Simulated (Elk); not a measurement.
# Does BaFeO3 carry moments in Elk?

Aim: find out whether BaFeO3 carries moments when they start parallel, and what they gain.

Program: Elk 11.2.3 (patched build). Level of theory: PBE with U = 4.50 eV on Fe d; all-electron APW+lo, Dirac cores, scalar-relativistic bands. Results are calculated unless marked as measured.

Report form: the programs' logs are mostly left out.

The database entry behind the starting cell differs from later determinations by our own check (an axis about 1.3 % long against later determinations), so it need not match the best structure at ambient conditions.

### Step 1. The starting structure

It takes space group Pm-3m (No. 221, cubic). Conventional cell: a = 4.020 Å, b = 4.020 Å, c = 4.020 Å, α = 90.00°, β = 90.00°, γ = 90.00°. Nearest to Ba lie 12 O at 2.84 Å. Nearest to Fe lie 6 O at 2.01 Å. O has 2 Fe at 2.01 Å and 4 Ba at 2.84 Å nearest. Farther neighbours and most contacts between anions are not listed.

### Step 2. Start 1: ferro +

Parallel moments need no larger cell; this start tests for a ferromagnetic state only. A Hubbard term is added for the open shell, at a value in common use.

Moments are seeded by fields in the spheres (the last three columns under atoms), set against the wanted direction and reduced each loop.

File elk.in:

```
tasks
  0
  33
  73

xctype
  20

rgkmax
  7.0

nempty
  12

swidth
  0.003675

reducebf
  0.6

epsengy
  1e-05

maxscl
  100

lmaxi
  3

spinpol
  .true.

sppath
  './'

avec
  7.59669902100 0.00000000000 0.00000000000
  0.00000000000 7.59669902100 0.00000000000
  0.00000000000 0.00000000000 7.59669902100

atoms
  3
  'Ba.in'
  1
  0.0000000000 0.0000000000 0.0000000000   0.000000 0.000000 0.000000
  'Fe.in'
  1
  0.5000000000 0.5000000000 0.5000000000   0.000000 0.000000 -0.400000
  'O.in'
  3
  0.5000000000 0.5000000000 0.0000000000   0.000000 0.000000 0.000000
  0.0000000000 0.5000000000 0.5000000000   0.000000 0.000000 0.000000
  0.5000000000 0.0000000000 0.5000000000   0.000000 0.000000 0.000000

ngridk
  8 8 8

dft+u
  1 1
  2 2 0.165372 0.000000

plot3d
  0 0 0
  1 0 0
  0 1 0
  0 0 1
  21 21 21
```

Started as:

```sh
$ OMP_NUM_THREADS=2 elk
```

It took 25 min on 2 threads of Arm Neoverse N1, shared host; peak memory 0.32 GiB; 47 min of CPU time.

Spin moment in the muffin-tin sphere by atom:

```csv
atom,spin moment in the muffin-tin sphere (μB)
Ba1,0.01
Fe2,3.92
O3,0.06
O4,0.06
O5,0.06
```

Read from the output:

- density of states at the Fermi level: 1.922 states/eV/cell
- moment between the spheres: 0.1188 μB
- magnetization: 4.231 μB
- final state: ferromagnetic

After 26 cycles the largest moment stands at 3.92 μB.

### Step 3. Run 2 (no spin polarisation)

This run holds no moments, which gives a state to set the others against.

Edit elk.in of step 2 so:

```diff
@@ -2,4 +2,2 @@
   0
-  33
-  73
 
@@ -17,5 +15,2 @@
 
-reducebf
-  0.6
-
 epsengy
@@ -28,5 +23,2 @@
   3
-
-spinpol
-  .true.
 
@@ -47,3 +39,3 @@
   1
-  0.5000000000 0.5000000000 0.5000000000   0.000000 0.000000 -0.400000
+  0.5000000000 0.5000000000 0.5000000000   0.000000 0.000000 0.000000
   'O.in'
@@ -60,8 +52 @@
   2 2 0.165372 0.000000
-
-plot3d
-  0 0 0
-  1 0 0
-  0 1 0
-  0 0 1
-  21 21 21
```

Started as:

```sh
$ OMP_NUM_THREADS=2 elk
```

Run time: 11 min. Hardware: 2 threads; peak memory 0.25 GiB.

Numbers from this step:

```
density of states at the Fermi level : 8.290 states/eV/cell
final state                          : non-magnetic (no spin polarisation)
```

It lies 2874 meV a seeded atom over the first start.

### Step 4. Ranking

These are free energies at a smearing of 0.1 eV, so its entropy term is in the differences. They are divided by the number of seeded atoms, so that cells of unlike size compare.

Orders:

```csv
start,final state,typed order kept,energy over the lowest (meV a seeded atom),largest sphere moment (μB),net moment (μB a primitive cell),DOS at the Fermi level (states/eV a primitive cell),mesh matched,CPU time (s)
ferro +,ferromagnetic,yes,0,3.916,4.231,1.922,yes,2841
no spin polarisation,non-magnetic,-,2874,0,0,8.29,yes,1240
```

### Step 5. The lowest state with spin–orbit coupling

Orbital moments arise only with spin–orbit coupling, and measured moments hold them.

The run goes on from the saved lowest state, with the moments along the z axis of the cell.

Edit elk.in of step 3 so:

```diff
@@ -1,3 +1,4 @@
 tasks
-  0
+  1
+  15
 
@@ -15,2 +16,5 @@
 
+reducebf
+  0.6
+
 epsengy
@@ -23,2 +27,11 @@
   3
+
+spinpol
+  .true.
+
+spinorb
+  .true.
+
+cmagz
+  .true.
 
@@ -39,3 +52,3 @@
   1
-  0.5000000000 0.5000000000 0.5000000000   0.000000 0.000000 0.000000
+  0.5000000000 0.5000000000 0.5000000000   0.000000 0.000000 -0.000400
   'O.in'
```

Started as:

```sh
$ OMP_NUM_THREADS=2 elk
```

Wall time 41 min (2 threads); peak memory 0.37 GiB.

The run was cut off at its time limit.

It was cut off while still iterating. More time helps where the residual falls; where it has stalled, the mixing must change.

After 15 loops the RMS change of the potential stands at 2e-06 Ha, still falling.

### Step 6. Summary of results

```json
{
 "lower run": "with moments",
 "largest site moment": "3.92 μB",
 "run without spin seeds, over the lowest": "2874 meV a seeded atom"
}
```

The crystal holds moments, up to 3.92 μB, and gains 2874 meV a seeded atom by them. Under a U a spinless open shell is left with part-filled orbitals, which the U penalises, so its energy is no clean measure of what the moments gain. No antiferromagnetic order was tried, so the session says nothing on how the moments order. The net moment is no whole number, as in a metal, where a U can create or inflate moments that the crystal lacks. With a GGA and lmaxo under 10 this build's totals carry angular errors that reach some ten meV an atom in oxides, so smaller differences are in doubt.

[Logs and program files are shortened in this print: banners, set-up blocks, solver, clock and traceback lines can be left out without a mark of their own.]

[Logs are printed without paths, hosts, clocks, repeated set-up lines and the standing remarks that a program may print on its own settings, such as how far it seeks lower states.]

[Hosts, paths, dates, database ids (printed as entryN), source tags and the programs' standing remarks are cut or masked in the printed files.]

[Where a cell is said to come from a database of computed structures, the database is the Materials Project.]
